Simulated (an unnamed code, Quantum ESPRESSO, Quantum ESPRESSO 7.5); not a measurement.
# Tuning the work function of Mo(100)

Aim: how a monolayer of each of several elements shifts the work function of Mo(100).

Method: plane-wave DFT, PBE, GBRV ultrasoft pseudopotentials (geometry by the unnamed code with PAW datasets; geometry under PBE), in Quantum ESPRESSO 7.5.

The experiments to compare with:

“Anisotropic work function of elemental crystals” (2019, arxiv:1902.07811) quotes from earlier work for Mo (clean (100) face, which reconstructs): work function (clean (100) face, which reconstructs) 4.45 eV.

## (1) The structure

The cell holds 5 atoms: 5 Mo. Its edges and angles: a = 3.150 Å, b = 3.150 Å, c = 22.300 Å, α = 90.0°, β = 90.0°, γ = 90.0°. It derives from Mo. Vacuum lies along c.

This is the clean slab. Each overlayer is one atom a surface cell, set on the hollow site and held there by symmetry.

## (2) Geometry from the unnamed code, clean face

The geometry comes first, from a plane-wave PAW code, so that the later runs on this slab share one structure.

input.yaml reads:

```yaml
crystal:
  lattice:
    - [3.15, 0.0, 0.0]
    - [0.0, 3.15, 0.0]
    - [0.0, 0.0, 22.3]
  atoms:
    - { symbol: Mo, position: [0.0, 0.0, 0.3587443946] }
    - { symbol: Mo, position: [0.5, 0.5, 0.4293721973] }
    - { symbol: Mo, position: [0.0, 0.0, 0.5] }
    - { symbol: Mo, position: [0.5, 0.5, 0.5706278027] }
    - { symbol: Mo, position: [0.0, 0.0, 0.6412556054] }
kpoints:
  mp_grid: { grid: [8, 8, 1] }
hamiltonian:
  xc: pbe
scf:
  occupations: { method: fermi_dirac, width: 0.1 }
  convergence: { dr2_threshold: 1.0e-08 }
efield:
  axis: 3
  dipole_correction: true
  ramp_position: 0.97
  ramp_width: 0.04
relax:
  f_tol: 0.01
  constraints: [{ sites: [0, 1, 2] }]
output:
  write_potential: true
  write_density: true
  volumetric_format: npy
```

Launch:

```bash
$ dft run input.yaml --threads 4 --pin off --max-ram 8192MiB --backend cpu --events-out ev --progress --plain --runs-dir out
```

Numbers of over 12 decimals in the logs are rounded to 6 here.

What it wrote:

```text
Engine: dft, aarch64-unknown-linux-gnu
Pseudopotentials: kind: paw
Pseudopotential: Mo, paw, valence charge 14, recommended cutoff 420 eV (normal), Mo.paw
Functional definition: PBE
  parameter kappa = 0.804
  parameter beta = 0.066725
  exchange = pbe_x(kappa = kappa, mu = beta*pi^2/3)
  correlation = pbe_c(beta = beta)
Crystal: 5 atoms, lattice volume = 221.272 Å³
Basis set: ecut = 420 eV, 4363 PW (Γ), exchange–correlation on 48×48×300 points (8 copies of the dense FFT grid, shifted against one another)
Bands: 42, of which v1, the nominal top of the filled ones, is band 35 counted from 1 (34 counted from 0)
Symmetry: 8 space group operations
k-points: 15 of 64
Non-local potential: Mo, projectors of the file, l = 0: 3, l = 1: 2, l = 2: 2, l = 3: 1
PAW form: soft (Blöchl's): semilocal exchange-correlation on the pseudo side does not see the compensation charge
PAW one-centre angular grid: Mo, 590 points (default); XC on 64 Gauss nodes
Initial density: superposition of atomic densities (neutral atoms: chi_scale 0, normalization atom), corrected by the library's trained network
Initial wavefunctions: pseudopotential atomic-orbital guess
Functional: x = pbe(κ = 0.804, μ = 0.219515), c = pbe(β = 0.066725)
SCF iter   1: F=—  HF=-24775.913575 eV  |F-HF|=—  |Δ(HF+E_count)|=         —  Δρ=8.44e-3  dr2=6.15e-1  ethr=1.77e-3  p=-0.000 e·Å  D=-3.53e-4 V/Å  ΔV_dip=0.01 eV  dr2_dipole=1.65e-4  V_vac-E_F(+/−)=4.03/4.02 eV  ⟨swp⟩=8.5  Hψ=2959  notcnv=0
efield: sawtooth ramp at fractional position 0.9700 (set: `efield.ramp_position`, or a place that a band, a saddle search or an elastic batch's reference lends), width 0.0400; the density the first Hamiltonian is built on has a dipole p = -0.000 e·Å; the dipole correction subtracts the counter field D = -3.53e-4 V/Å, which shifts the + side's vacuum level by +0.01 eV against the − side's; the planar-averaged density in the ramp window peaks in size at 1.3e-5 e/Å³
preconditioner: auto → LDOS  [metal: Δε(μ)=0.031 eV  Ē_g=3.492 eV  σ=0.100 eV  W_gap=0.08  n_scr=42 (ndim 8)  ℏωp=13.7 eV  f_vac=0.553  D(μ)=7.17/eV (n_scr^D=52)  β→1.0]
SCF iter   2: F=—  HF=-24775.883892 eV  |F-HF|=—  |Δ(HF+E_count)|=   2.97e-2  Δρ=4.44e-3  dr2=7.96e-2  ethr=8.79e-4  p=-0.000 e·Å  D=-6.45e-5 V/Å  ΔV_dip=0.00 eV  dr2_dipole=5.30e-6  V_vac-E_F(+/−)=3.96/3.96 eV  ⟨swp⟩=2.1  Hψ=848  notcnv=0
SCF iter   3: F=—  HF=-24775.877788 eV  |F-HF|=—  |Δ(HF+E_count)|=   6.10e-3  Δρ=1.45e-3  dr2=9.02e-3  ethr=1.14e-4  p=-0.000 e·Å  D=-4.75e-5 V/Å  ΔV_dip=0.00 eV  dr2_dipole=3.34e-6  V_vac-E_F(+/−)=3.96/3.96 eV  ⟨swp⟩=2.0  Hψ=911  notcnv=0
SCF iter   4: F=—  HF=-24775.877245 eV  |F-HF|=—  |Δ(HF+E_count)|=   5.42e-4  Δρ=3.22e-4  dr2=6.91e-4  ethr=1.29e-5  p=-0.000 e·Å  D=-2.11e-5 V/Å  ΔV_dip=0.00 eV  dr2_dipole=3.34e-7  V_vac-E_F(+/−)=3.96/3.96 eV  ⟨swp⟩=2.2  Hψ=833  notcnv=0
SCF iter   5: F=—  HF=-24775.877257 eV  |F-HF|=—  |Δ(HF+E_count)|=   1.16e-5  Δρ=8.02e-5  dr2=2.34e-5  ethr=9.87e-7  p=-0.000 e·Å  D=-7.28e-6 V/Å  ΔV_dip=0.00 eV  dr2_dipole=1.35e-9  V_vac-E_F(+/−)=3.96/3.96 eV  ⟨swp⟩=2.2  Hψ=838  notcnv=0
SCF iter   6: F=—  HF=-24775.877271 eV  |F-HF|=—  |Δ(HF+E_count)|=   1.35e-5  Δρ=3.07e-5  dr2=2.92e-6  ethr=3.35e-8  p=-0.000 e·Å  D=-2.40e-6 V/Å  ΔV_dip=0.00 eV  dr2_dipole=2.51e-10  V_vac-E_F(+/−)=3.96/3.96 eV  ⟨swp⟩=2.9  Hψ=1098  notcnv=0
SCF iter   7: F=—  HF=-24775.877350 eV  |F-HF|=—  |Δ(HF+E_count)|=   7.91e-5  Δρ=9.79e-6  dr2=9.16e-7  ethr=4.17e-9  p=-0.000 e·Å  D=-9.28e-10 V/Å  ΔV_dip=0.00 eV  dr2_dipole=3.23e-10  V_vac-E_F(+/−)=3.96/3.96 eV  ⟨swp⟩=2.3  Hψ=1031  notcnv=0
SCF iter   8: F=—  HF=-24775.877350 eV  |F-HF|=—  |Δ(HF+E_count)|=   2.17e-7  Δρ=3.80e-6  dr2=8.08e-8  ethr=1.31e-9  p=0.000 e·Å  D=1.21e-6 V/Å  ΔV_dip=-0.00 eV  dr2_dipole=1.04e-11  V_vac-E_F(+/−)=3.96/3.96 eV  ⟨swp⟩=2.3  Hψ=868  notcnv=0
SCF iter   9: F=—  HF=-24775.877350 eV  |F-HF|=—  |Δ(HF+E_count)|=   5.53e-8  Δρ=1.47e-6  dr2=1.21e-8  ethr=1.43e-11  p=0.000 e·Å  D=1.57e-6 V/Å  ΔV_dip=-0.00 eV  dr2_dipole=1.53e-11  V_vac-E_F(+/−)=3.96/3.96 eV  ⟨swp⟩=10.8  Hψ=4738  notcnv=0
SCF iter  10: F=-24775.877350 eV  HF=-24775.877350 eV  |F-HF|=1.24e-9  |Δ(HF+E_count)|=   2.73e-9  Δρ=6.44e-7  dr2=2.27e-9  ethr=1.43e-11  p=0.000 e·Å  D=1.68e-6 V/Å  ΔV_dip=-0.00 eV  dr2_dipole=7.74e-12  V_vac-E_F(+/−)=3.96/3.96 eV  ⟨swp⟩=9.7  Hψ=4218  notcnv=0
SCF 1 converged in 10 iterations: F = -24775.877350 eV  dr2 = 2.27e-9
  greatest PAW one-centre occupation: 0.998 electrons in one spin orbital (limit 2), on the Mo atom at site 0 (counted from 0), in its partial waves of l = 0
relax step   1: F+E_penalty+E_count = -24775.87734990 eV  Δ(F+E_penalty+E_count) = +0.000e0 eV  max|allowed force component| = 1.304e0 eV/Å  Δτ_max = 0.0000 Å  (10 SCF iters, accepted)
Initial density: handed on by an earlier stage of this run
Initial wavefunctions: those handed on with the density
iter 1 solved again at ethr=9.70e-4 eV; its pass at ethr=3.10e-3 eV (dr2=6.79e-1 eV) is discarded
SCF iter   1: F=—  HF=-24776.004593 eV  |F-HF|=—  |Δ(HF+E_count)|=         —  Δρ=1.15e-2  dr2=1.02e0  ethr=9.70e-4  p=0.000 e·Å  D=1.68e-6 V/Å  ΔV_dip=-0.00 eV  dr2_dipole=2.52e-1  V_vac-E_F(+/−)=3.98/3.98 eV  ⟨swp⟩=1.4  Hψ=2351  notcnv=0
efield: sawtooth ramp at fractional position 0.9700 (set: `efield.ramp_position`, or a place that a band, a saddle search or an elastic batch's reference lends), width 0.0400; the density the first Hamiltonian is built on has a dipole p = 0.000 e·Å; the dipole correction subtracts the counter field D = 1.68e-6 V/Å, which shifts the + side's vacuum level by -0.00 eV against the − side's; the planar-averaged density in the ramp window peaks in size at 1.2e-6 e/Å³
eigensolver tolerance schedule calibrated: the retry pair's looser diagonalisation under-reported the residual by θ = 0.33 (0.66/decade); ethr = c·dr2/N_el runs at the constant in force after the calibration composes with the one it found (an armed cap, an earlier calibration), c = 2.3e-3
preconditioner: auto → LDOS  [metal: Δε(μ)=0.025 eV  Ē_g=3.640 eV  σ=0.100 eV  W_gap=0.06  n_scr=42 (ndim 8)  ℏωp=13.7 eV  f_vac=0.560  D(μ)=6.39/eV (n_scr^D=44)  β→1.0]
SCF iter   2: F=—  HF=-24775.981328 eV  |F-HF|=—  |Δ(HF+E_count)|=   2.33e-2  Δρ=6.16e-3  dr2=2.00e-1  ethr=3.31e-5  p=0.003 e·Å  D=2.25e-3 V/Å  ΔV_dip=-0.05 eV  dr2_dipole=1.07e-2  V_vac-E_F(+/−)=3.91/3.96 eV  ⟨swp⟩=3.4  Hψ=1620  notcnv=0
[...]
SCF iter   3: F=—  HF=-24776.010994 eV  |F-HF|=—  |Δ(HF+E_count)|=   4.73e-3  Δρ=1.40e-3  dr2=1.18e-2  ethr=8.63e-5  p=0.004 e·Å  D=2.92e-3 V/Å  ΔV_dip=-0.07 eV  dr2_dipole=7.53e-5  V_vac-E_F(+/−)=3.91/3.97 eV  ⟨swp⟩=2.1  Hψ=883  notcnv=0
SCF iter   4: F=—  HF=-24776.010065 eV  |F-HF|=—  |Δ(HF+E_count)|=   9.29e-4  Δρ=1.85e-4  dr2=1.84e-4  ethr=1.68e-5  p=0.004 e·Å  D=2.99e-3 V/Å  ΔV_dip=-0.07 eV  dr2_dipole=3.42e-5  V_vac-E_F(+/−)=3.90/3.97 eV  ⟨swp⟩=2.5  Hψ=844  notcnv=0
SCF iter   5: F=—  HF=-24776.010027 eV  |F-HF|=—  |Δ(HF+E_count)|=   3.75e-5  Δρ=1.18e-4  dr2=7.30e-5  ethr=2.63e-7  p=0.004 e·Å  D=3.00e-3 V/Å  ΔV_dip=-0.07 eV  dr2_dipole=2.50e-6  V_vac-E_F(+/−)=3.90/3.97 eV  ⟨swp⟩=3.0  Hψ=1020  notcnv=0
SCF iter   6: F=—  HF=-24776.010051 eV  |F-HF|=—  |Δ(HF+E_count)|=   2.38e-5  Δρ=4.62e-5  dr2=1.31e-5  ethr=1.04e-7  p=0.004 e·Å  D=3.04e-3 V/Å  ΔV_dip=-0.07 eV  dr2_dipole=5.66e-8  V_vac-E_F(+/−)=3.90/3.97 eV  ⟨swp⟩=1.9  Hψ=825  notcnv=0
SCF iter   7: F=—  HF=-24776.010053 eV  |F-HF|=—  |Δ(HF+E_count)|=   2.13e-6  Δρ=9.06e-6  dr2=5.56e-7  ethr=1.87e-8  p=0.004 e·Å  D=3.07e-3 V/Å  ΔV_dip=-0.07 eV  dr2_dipole=8.97e-8  V_vac-E_F(+/−)=3.90/3.97 eV  ⟨swp⟩=2.0  Hψ=905  notcnv=0
SCF iter   8: F=—  HF=-24776.010129 eV  |F-HF|=—  |Δ(HF+E_count)|=   7.60e-5  Δρ=2.37e-6  dr2=4.17e-8  ethr=7.95e-10  p=0.004 e·Å  D=3.08e-3 V/Å  ΔV_dip=-0.07 eV  dr2_dipole=4.88e-11  V_vac-E_F(+/−)=3.90/3.97 eV  ⟨swp⟩=2.3  Hψ=994  notcnv=0
SCF iter   9: F=-24776.010129 eV  HF=-24776.010129 eV  |F-HF|=2.55e-11  |Δ(HF+E_count)|=   2.78e-8  Δρ=7.53e-7  dr2=3.36e-9  ethr=1.43e-11  p=0.004 e·Å  D=3.09e-3 V/Å  ΔV_dip=-0.07 eV  dr2_dipole=1.86e-11  V_vac-E_F(+/−)=3.90/3.97 eV  ⟨swp⟩=10.3  Hψ=4576  notcnv=0
SCF 3 converged in 9 iterations: F = -24776.010129 eV  dr2 = 3.36e-9
relax step   3: F+E_penalty+E_count = -24776.01012916 eV  Δ(F+E_penalty+E_count) = -4.607e-2 eV  max|allowed force component| = 3.308e-2 eV/Å  Δτ_max = 0.0746 Å  (9 SCF iters, accepted)
SCF iter   1: F=—  HF=-24776.010093 eV  |F-HF|=—  |Δ(HF+E_count)|=         —  Δρ=1.86e-4  dr2=1.86e-4  ethr=4.59e-6  p=0.004 e·Å  D=3.09e-3 V/Å  ΔV_dip=-0.07 eV  dr2_dipole=6.02e-7  V_vac-E_F(+/−)=3.90/3.97 eV  ⟨swp⟩=1.8  Hψ=939  notcnv=0
efield: sawtooth ramp at fractional position 0.9700 (set: `efield.ramp_position`, or a place that a band, a saddle search or an elastic batch's reference lends), width 0.0400; the density the first Hamiltonian is built on has a dipole p = 0.004 e·Å; the dipole correction subtracts the counter field D = 3.09e-3 V/Å, which shifts the + side's vacuum level by -0.07 eV against the − side's; the planar-averaged density in the ramp window peaks in size at 1.3e-6 e/Å³
preconditioner: auto → LDOS  [metal: Δε(μ)=0.031 eV  Ē_g=3.578 eV  σ=0.100 eV  W_gap=0.08  n_scr=42 (ndim 8)  ℏωp=13.7 eV  f_vac=0.556  D(μ)=6.53/eV (n_scr^D=52)  β→1.0]
SCF iter   2: F=—  HF=-24776.010082 eV  |F-HF|=—  |Δ(HF+E_count)|=   1.02e-5  Δρ=1.37e-4  dr2=1.14e-4  ethr=2.66e-7  p=0.004 e·Å  D=3.12e-3 V/Å  ΔV_dip=-0.07 eV  dr2_dipole=2.98e-7  V_vac-E_F(+/−)=3.90/3.97 eV  ⟨swp⟩=2.0  Hψ=958  notcnv=0
SCF iter   3: F=—  HF=-24776.010078 eV  |F-HF|=—  |Δ(HF+E_count)|=   4.25e-6  Δρ=4.36e-5  dr2=1.14e-5  ethr=1.63e-7  p=0.004 e·Å  D=3.10e-3 V/Å  ΔV_dip=-0.07 eV  dr2_dipole=3.31e-7  V_vac-E_F(+/−)=3.90/3.97 eV  ⟨swp⟩=2.0  Hψ=824  notcnv=0
SCF iter   4: F=—  HF=-24776.010099 eV  |F-HF|=—  |Δ(HF+E_count)|=   2.04e-5  Δρ=8.07e-6  dr2=2.39e-7  ethr=1.63e-8  p=0.004 e·Å  D=3.09e-3 V/Å  ΔV_dip=-0.07 eV  dr2_dipole=1.00e-8  V_vac-E_F(+/−)=3.90/3.97 eV  ⟨swp⟩=2.3  Hψ=891  notcnv=0
SCF iter   5: F=—  HF=-24776.010179 eV  |F-HF|=—  |Δ(HF+E_count)|=   8.02e-5  Δρ=3.74e-6  dr2=7.88e-8  ethr=3.42e-10  p=0.004 e·Å  D=3.09e-3 V/Å  ΔV_dip=-0.07 eV  dr2_dipole=1.89e-9  V_vac-E_F(+/−)=3.90/3.97 eV  ⟨swp⟩=3.0  Hψ=1034  notcnv=0
SCF iter   6: F=—  HF=-24776.010179 eV  |F-HF|=—  |Δ(HF+E_count)|=   1.46e-8  Δρ=1.53e-6  dr2=1.22e-8  ethr=1.13e-10  p=0.004 e·Å  D=3.08e-3 V/Å  ΔV_dip=-0.07 eV  dr2_dipole=2.86e-11  V_vac-E_F(+/−)=3.90/3.97 eV  ⟨swp⟩=2.1  Hψ=840  notcnv=0
SCF iter   7: F=-24776.010179 eV  HF=-24776.010179 eV  |F-HF|=2.11e-10  |Δ(HF+E_count)|=   4.68e-9  Δρ=3.61e-7  dr2=4.57e-10  ethr=1.43e-11  p=0.004 e·Å  D=3.08e-3 V/Å  ΔV_dip=-0.07 eV  dr2_dipole=6.53e-11  V_vac-E_F(+/−)=3.90/3.97 eV  ⟨swp⟩=9.7  Hψ=4316  notcnv=0
SCF 4 converged in 7 iterations: F = -24776.010179 eV  dr2 = 4.57e-10
relax step   4: F+E_penalty+E_count = -24776.01017881 eV  Δ(F+E_penalty+E_count) = -4.964e-5 eV  max|allowed force component| = 2.500e-3 eV/Å  Δτ_max = 0.0032 Å  (7 SCF iters, accepted)
NSCF: frozen V_eff on 15 k-points
the band table was solved once a step of the walk had ended and its energy, with any forces and stress, was formed, with the checks that follow a solve (2858 applications of the Hamiltonian). They found nothing against the state; the energy, forces and stress were not computed again (output.eigenvalues in the input reference)
WARN: The output density's exchange-correlation potential varies sharply where the density is thin. Do not read a vacuum level from v_tot or v_xc, or from such a field of the output density. On a cell that repeats whose density bears no net charge and no dipole along the vacuum's axis use v_es (v_loc + v_h of the components); under efield.dipole_correction with no amplitude use v_es + v_field, which holds any externa [...]
SCF converged after 7 iterations
Free energy (F): -24776.010179 eV
Harris-Foulkes:  -24776.010179 eV  (|F-HF|=2.11e-10)
Internal energy: -24775.803696 eV  (E = F + TS)
E sigma→0 (E₀):  -24775.906938 eV
Entropy (-TS):   -0.206482 eV (-41.296 meV/atom)
Fermi energy:    4.967785 eV
Dipole field:    D = 0.003068 V/Å  (p = 0.003752 e·Å, saw-weighted, corrected)
Work function:   Φ+ = 3.9014 eV   Φ− = 3.9698 eV
Levels:          The Fermi level and band energies are counted from a zero that moves with the ramp; work functions are not
--- Per-component energies (eV) ---
  E_band       = -1384.172071
  E_kinetic    = 2197.622982
  E_local      = -74835.678548  (includes V_loc(G=0)·N_el)
  E_nonlocal   = 718.234729
  E_hartree    = 36197.020391
  E_xc         = -911.778915
  E_vxc        = -1137.302026  (∫ρ·V_xc dr)
  E_paw        = -16007.232000  (= ΣΔE_a)
  E_vpaw       = -721.046872  (= ΣTr[D̂ρ^β])
  E_aug_tail   = 0.000215  (compensation charges beyond the density's cutoff)
  E_efield     = 0.000006  (sawtooth field / dipole correction)
  E_vefield    = -0.045136  (∫n·V_field dr)
  E_ewald      = 27866.007445
  E_smearing   = -0.206482  (= −TS)
  E_closure    = 0.000000  (closes the sum)
  Σ components = -24776.010179   (vs F -24776.010179, Δ=0.00e0)
--- Forces (eV/Å), atoms counted from 1 ---
  atom   1  Mo     0.00000000     0.00000000     1.14209791
  atom   2  Mo     0.00000000     0.00000000    -0.88694326
  atom   3  Mo     0.00000000     0.00000000    -0.25803205
  atom   4  Mo    -0.00000000     0.00000000     0.00249994
  atom   5  Mo    -0.00000000     0.00000000     0.00037738
  max |Σ_I F_I| component: 8.53e-8 eV/Å
--- Band table (eV; the first three rows and the last of 15) ---
  k-point 0: bands = [... 31 lower, 4.1827, 4.1827, 4.7183, 4.7938, 4.8930, 4.9050, 4.9050, 4.9295, ... 3 higher]
  k-point 1: bands = [... 31 lower, 4.1603, 4.3034, 4.3618, 4.4021, 4.9924, 5.1602, 5.4811, 5.5975, ... 3 higher]
  k-point 2: bands = [... 31 lower, 3.6808, 3.9966, 4.0455, 4.2828, 5.4104, 5.6150, 5.6868, 5.7443, ... 3 higher]
  k-point 14: bands = [... 31 lower, 4.3362, 4.3362, 6.3965, 6.5029, 6.7880, 6.7880, 6.9688, 7.0961, ... 3 higher]
--- Relaxed structure (4 steps of the walk, 4 accepted, 0 SCFs on fresh bases) ---
  F+E_penalty+E_count = -24776.01017881 eV   max|allowed force component| = 2.500e-3 eV/Å
  atoms:
    - { symbol: Mo, position: [0.0, 0.0, 0.3587443946] }
    - { symbol: Mo, position: [0.5, 0.5, 0.4293721973] }
    - { symbol: Mo, position: [0.0, 0.0, 0.5] }
    - { symbol: Mo, position: [0.5, 0.5, 0.573290] }
    - { symbol: Mo, position: [0, 0.0, 0.635727] }
```

Run time: 11 s. Hardware: 4 threads of Arm Neoverse V2, shared host; peak memory 0.54 GiB; 41 s of CPU time.

Relaxation path:

```
step  energy less that of the first step (eV)  largest force component (eV/Å)
   1                                   0.0000                          1.3043
   2                                  -0.0867                          1.0432
   3                                  -0.1328                          0.0331
   4                                  -0.1328                          0.0025
```

The atoms that moved most (Å):

```csv
atom,dx,dy,dz,length
Mo5,0.000,0.000,-0.123,0.123
Mo4,0.000,0.000,0.059,0.059
```

The relaxation lowers the energy by 27 meV an atom. Held were the atoms numbered 1, 2 and 3; the forces quoted are those on the free ones.

This step gave:

```
free energy                     : -24776.0102 eV
energy at zero smearing         : -24775.9069 eV
smearing term TS                : 0.2065 eV
Fermi energy                    : 4.968 eV
symmetry operations             : 8
work function of the upper face : 3.901 eV
work function of the lower face : 3.970 eV
dipole along the normal         : 0.003752 e·Å
```

(Part 1 of 7 ends here.)

[Logs are printed without paths, hosts, clocks, repeated set-up lines and the standing remarks that a program may print on its own settings, such as how far it seeks lower states.]

[Hosts, paths, dates, database ids (printed as entryN), source tags and the programs' standing remarks are cut or masked in the printed files.]

[Maps of the electrostatic potential energy from the unnamed code leave out the sawtooth potential of an applied field or a dipole correction, so their vacuum need not be flat; planar profiles and work functions include it.]
